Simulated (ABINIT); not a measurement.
**Quasiparticle gap of TePb (Fm-3m) in ABINIT**

How does a plane-wave GW calculation on TePb (Fm-3m) run from the first input to the gap?

Calculated with ABINIT 10.8.3; PBE and many-body steps on it, plane waves.

**The experiments to reproduce.**

- Gap 0.19 eV: direct gap at L; earlier experiment (Expt. column of Table 1); 4 K; bulk crystal (literature value) (quoted in “Electronic band structure of epitaxial PbTe (111) thin films observed by angle-resolved photoemission spectroscopy”, 2017, arxiv:1704.07516).

- Gap 0.32 eV: direct gap at L; earlier experiment (Expt. column of Table 1); 300 K; bulk crystal (literature value) (quoted in “Electronic band structure of epitaxial PbTe (111) thin films observed by angle-resolved photoemission spectroscopy”, 2017, arxiv:1704.07516).

- Gap 0.37 eV: thermally activated gap from Seebeck maximum; Seebeck coefficient maximum; bulk crystal (Bridgman-grown p-type crystal, maximum near 450-500 K) (“Site-Specific Contributions to the Band Inversion in a Topological Crystalline Insulator”, 2015, arxiv:1506.06328).

## Step 1: Set-up

Symmetry: Fm-3m, No. 225, cubic system. The conventional cell has a = 6.462 Å, b = 6.462 Å, c = 6.462 Å, α = 90.00°, β = 90.00°, γ = 90.00°. Nearest to Te lie 6 Pb at 3.23 Å. Nearest to Pb lie 6 Te at 3.23 Å. Farther neighbours and most contacts between anions are not listed.

The cell and positions come from the Crystallography Open Database and are kept as given unless a step says otherwise. Spin-orbit coupling is left out unless a step names it.

## Step 2: Ground state

This step: ABINIT 10.8.3; DFT, PBE, plane waves, norm-conserving pseudopotentials.

The ground-state density comes first.

File run.abi:

```
acell 3*1.0 Angstrom
rprim 
  -0.000000000000 3.231000000000 3.231000000000
  3.231000000000 0.000000000000 3.231000000000
  3.231000000000 3.231000000000 0.000000000000
ntypat 2
znucl 52 82
natom 2
typat 1 2
xred 
  0.500000000000 0.500000000000 0.500000000000
  0.000000000000 0.000000000000 0.000000000000
pp_dirpath "pseudos"
pseudos "Te.upf, Pb.upf"
ecut 39
ngkpt 6 6 6
nshiftk 1
shiftk 0 0 0
kptopt 1
chksymbreak 0
nband 28
occopt 1
tolvrs 1e-10
nstep 60
prtwf 0
optforces 0
optstress 0
indata_prefix "in"
outdata_prefix "out"
tmpdata_prefix "tmp"
```

Run with:

```console
$ OMP_NUM_THREADS=1 mpirun -n 8 abinit run.abi > log
```

Numbers of over 12 decimals in the logs are rounded to 6 here.

Log:

```text
.Version 10.8.3 of ABINIT. v10.8.2 released Aug 2026.

 Symmetries : space group Fm -3 m (#225); Bravais cF (face-center cubic)
================================================================================
 Values of the parameters that define the memory need of the present run
     intxc =       0    ionmov =       0      iscf =       7    lmnmax =       8
     lnmax =       8     mgfft =      50  mpssoang =       4    mqgrid =    3001
     natom =       2  nloc_mem =       1    nspden =       1   nspinor =       1
    nsppol =       1      nsym =      48    n1xccc =    2501    ntypat =       2
    occopt =       1   xclevel =       2
-    mband =          28        mffmem =           1         mkmem =           2
       mpw =        5330          nfft =      125000          nkpt =          16
================================================================================
  Rough estimation (10% accuracy) of disk space for files :
================================================================================

--------------------------------------------------------------------------------
------------- Echo of variables that govern the present computation ------------
--------------------------------------------------------------------------------
 -outvars: echo values of preprocessed input variables --------
            acell      1.8897261259E+00  1.8897261259E+00  1.8897261259E+00 Bohr

      chksymbreak           0
             ecut      3.90000000E+01 Hartree
-          fftalg         312

              ixc     -101130
              kpt      0.00000000E+00  0.00000000E+00  0.00000000E+00
                       1.66666667E-01  0.00000000E+00  0.00000000E+00
                       3.33333333E-01  0.00000000E+00  0.00000000E+00
                       5.00000000E-01  0.00000000E+00  0.00000000E+00
                       1.66666667E-01  1.66666667E-01  0.00000000E+00
                       3.33333333E-01  1.66666667E-01  0.00000000E+00
                       5.00000000E-01  1.66666667E-01  0.00000000E+00
                      -3.33333333E-01  1.66666667E-01  0.00000000E+00
                      -1.66666667E-01  1.66666667E-01  0.00000000E+00
   [... 5 further rows ...]
                      -3.33333333E-01  3.33333333E-01  1.66666667E-01
                      -3.33333333E-01  5.00000000E-01  1.66666667E-01
         kptrlatt        6    0    0      0    6    0      0    0    6
          kptrlen      5.18086259E+01
P           mkmem           2
            natom           2
            nband          28
            ngfft          50      50      50
             nkpt          16
            nstep          60
             nsym          48
           ntypat           2
              occ      2.000000  2.000000  2.000000  2.000000  2.000000  2.000000
                       2.000000  2.000000  2.000000  2.000000  2.000000  2.000000
                       2.000000  2.000000  2.000000  2.000000  2.000000  2.000000
                       2.000000  2.000000  2.000000  2.000000  2.000000  0.000000
                       0.000000  0.000000  0.000000  0.000000
        optforces           0
        optstress           0
            prtwf           0
            rprim     -0.0000000000E+00  3.2310000000E+00  3.2310000000E+00
[...]
spgroup         225

           tolvrs      1.00000000E-10

             xred      5.0000000000E-01  5.0000000000E-01  5.0000000000E-01
[...]
znucl       52.00000   82.00000

================================================================================

 chkinp: Checking input parameters for consistency.

================================================================================
== DATASET  1 ==================================================================
-   mpi_nproc: 8, omp_nthreads: 1 (-1 if OMP is not activated)

--- !DatasetInfo
iteration_state: {dtset: 1, }
dimensions: {natom: 2, nkpt: 16, mband: 28, nsppol: 1, nspinor: 1, nspden: 1, mpw: 5330, }
cutoff_energies: {ecut:  39.0, pawecutdg:  -1.0, }
electrons: {nelect:   4.60000000E+01, charge:   0.00000000E+00, occopt:   1.00000000E+00, tsmear:   1.00000000E-02, }

 Real(R)+Recip(G) space primitive vectors, cartesian coordinates (Bohr,Bohr^-1):
 R(1)=  0.0000000  6.1057051  6.1057051  G(1)= -0.0818906  0.0818906  0.0818906
 R(2)=  6.1057051  0.0000000  6.1057051  G(2)=  0.0818906 -0.0818906  0.0818906
 R(3)=  6.1057051  6.1057051  0.0000000  G(3)=  0.0818906  0.0818906 -0.0818906
 Unit cell volume ucvol=  4.5523692E+02 bohr^3
 Angles (23,13,12)=  6.00000000E+01  6.00000000E+01  6.00000000E+01 degrees

 getcut: wavevector=  0.0000  0.0000  0.0000  ngfft=  50  50  50
         ecut(hartree)=     39.000   => boxcut(ratio)=   2.06061

--- Pseudopotential description ------------------------------------------------
- Te Generated using ONCVPSP code by D. R. Hamann
- 52.00000  24.00000  220131                  znucl, zion, pspdat
12 -101130 3 -1 1294                          pspcod,pspxc,lmax,lloc,mmax
     nproj     2     2     2     2
  pspatm : epsatm=   28.89495404
         --- l  ekb(1:nproj) -->
[...]
pspatm: atomic psp has been read  and splines computed

- Pb Generated using ONCVPSP code by D. R. Hamann
- 82.00000  22.00000  220131                  znucl, zion, pspdat
12 -101130 3 -1 1692                          pspcod,pspxc,lmax,lloc,mmax
     nproj     2     2     2     1
  pspatm : epsatm=   27.21822286
         --- l  ekb(1:nproj) -->
[...]
2    3.424574    0.432546
             3    9.337611
 pspatm: atomic psp has been read  and splines computed

   2.58120614E+03                                ecore*ucvol(ha*bohr**3)
--------------------------------------------------------------------------------

_setup2: Arith. and geom. avg. npw (full set) are    5295.940    5295.913

================================================================================

--- !BeginCycle
iteration_state: {dtset: 1, }
solver: {iscf: 7, nstep: 60, nline: 4, wfoptalg: 0, }
tolerances: {tolvrs: 1.00E-10, }

     iter   Etot(hartree)      deltaE(h)  residm     vres2
 ETOT  1  -489.75513023802    -4.898E+02 4.680E-01 1.026E+02
 ETOT  2  -490.29503621248    -5.399E-01 8.011E-03 3.748E+01
 ETOT  3  -490.30286741248    -7.831E-03 6.513E-04 6.436E-01
 ETOT  4  -490.30296971567    -1.023E-04 2.987E-04 2.769E-02
 ETOT  5  -490.30296999986    -2.842E-07 1.499E-02 8.759E-03
 ETOT  6  -490.30297107644    -1.077E-06 1.814E-03 2.851E-04
 ETOT  7  -490.30297110890    -3.246E-08 2.783E-04 3.583E-06
 ETOT  8  -490.30297110969    -7.925E-10 1.361E-05 2.931E-07
 ETOT  9  -490.30297110977    -7.361E-11 4.248E-06 1.094E-08
 ETOT 10  -490.30297110976     9.777E-12 3.589E-06 6.541E-12

 At SCF step   10       vres2   =  6.54E-12 < tolvrs=  1.00E-10 =>converged.

--- !ResultsGS
iteration_state: {dtset: 1, }
comment   : Summary of ground state results
lattice_vectors:
- [ -0.0000000,   6.1057051,   6.1057051, ]
- [  6.1057051,   0.0000000,   6.1057051, ]
- [  6.1057051,   6.1057051,   0.0000000, ]
lattice_lengths: [   8.63477,    8.63477,    8.63477, ]
lattice_angles: [ 60.000,  60.000,  60.000, ] # degrees, (23, 13, 12)
lattice_volume:   4.5523692E+02
convergence: {deltae:  9.777E-12, res2:  6.541E-12, residm:  3.589E-06, diffor:  0.000E+00, }
etotal    :  -4.90302971E+02
entropy   :   0.00000000E+00
fermie    :   2.65657788E-01
cartesian_stress_tensor: null
pressure_GPa: null
xred      :
- [  5.0000E-01,   5.0000E-01,   5.0000E-01, Te]
- [  0.0000E+00,   0.0000E+00,   0.0000E+00, Pb]
cartesian_forces: null
force_length_stats: {min: null, max: null, mean: null, }

 Integrated electronic density in atomic spheres:
 ------------------------------------------------
 Atom  Sphere_radius  Integrated_density
    1        2.00000         19.93984707
    2        2.00000         18.01506002
================================================================================

 ----iterations are completed or convergence reached----

 Mean square residual over all n,k,spin=   17.908E-09; max=  35.893E-07
 reduced coordinates (array xred) for    2 atoms
       0.500000000000      0.500000000000      0.500000000000
       0.000000000000      0.000000000000      0.000000000000
 rms dE/dt=  0.0000E+00; max dE/dt=  0.0000E+00; dE/dt below (all hartree)
    1       0.000000000000      0.000000000000      0.000000000000
    2       0.000000000000      0.000000000000      0.000000000000

 cartesian coordinates (angstrom) at end:
    1      3.231000     3.231000     3.231000
    2      0.000000     0.000000     0.000000
 length scales=  1.889726125908  1.889726125908  1.889726125908 bohr
              =  1.000000000000  1.000000000000  1.000000000000 angstroms
 prteigrs : about to open file out_EIG
 Fermi (or HOMO) energy (hartree) =   0.26566   Average Vxc (hartree)=  -0.36111
 Eigenvalues (hartree) for nkpt=  16  k points:
 kpt#   1, nband= 28, wtk=  0.00463, kpt=  0.0000  0.0000  0.0000 (reduced coord)
  -5.57534   -4.86605   -3.73818   -3.73818   -3.73818   -2.72304   -2.72304   -2.72304
  -1.06294   -1.06294   -1.06272   -1.06272   -1.06272   -0.34908   -0.34908   -0.34878
  -0.34878   -0.34878   -0.17603    0.05977    0.21621    0.21621    0.21621    0.41558
   0.41558    0.41558    0.47988    0.47988
 prteigrs : prtvol=0 or 1, do not print more k-points.

--- !EnergyTerms
iteration_state     : {dtset: 1, }
comment             : Components of total free energy in Hartree
kinetic             :  1.53508955468973E+02
hartree             :  1.59465928395627E+02
xc                  : -7.01572334167296E+01
Ewald energy        : -2.46110466109424E+02
psp_core            :  5.67002818078489E+00
local_psp           : -4.92244295250950E+02
non_local_psp       : -4.35888378038190E-01
total_energy        : -4.90302971109756E+02
total_energy_eV     : -1.33418235244196E+04
band_energy         : -7.29033197499027E+01

== END DATASET(S) ==============================================================
================================================================================

 -outvars: echo values of variables after computation  --------
           etotal     -4.9030297111E+02
            nband          28
             nkpt          16
          spgroup         225
 [... the other variables as echoed above ...]

 Calculation completed.
```

It took 8 s on 8 MPI ranks of AMD EPYC 9R45, shared host; peak memory 0.77 GiB; 62 s of CPU time.

This step gave:

* total energy: -13341.8235 eV
* gap: 0.7388 eV
* k of the valence top: 0.5, 0, 0
* k of the conduction bottom: 0.5, 0, 0
* least direct gap: 0.7388 eV

The gap is direct, at (0.500, 0.000, 0.000).

(Continued in part 2 of 3.)

[Paths, hosts, dates, memory and timing lines, banners, echoed tables and standing remarks are left out of the program output.]

[Logs are printed without paths, hosts, clocks, repeated set-up lines and the standing remarks that a program may print on its own settings, such as how far it seeks lower states.]

[Runs of the session that timed out or met a known fault of the program may be left out.]

[Hosts, paths, dates, database ids (printed as entryN), source tags and the programs' standing remarks are cut or masked in the printed files.]

[G0W0 gaps are taken among the corrected bands and points alone; a level outside them can change the order at an edge.]

[Where the unnamed code stands beside ABINIT at settings called matched, ABINIT's density can come from a denser mesh and the files from another edition; pairs whose starting gaps differed by over 0.03 eV were left out, so agreement reads better than it is.]
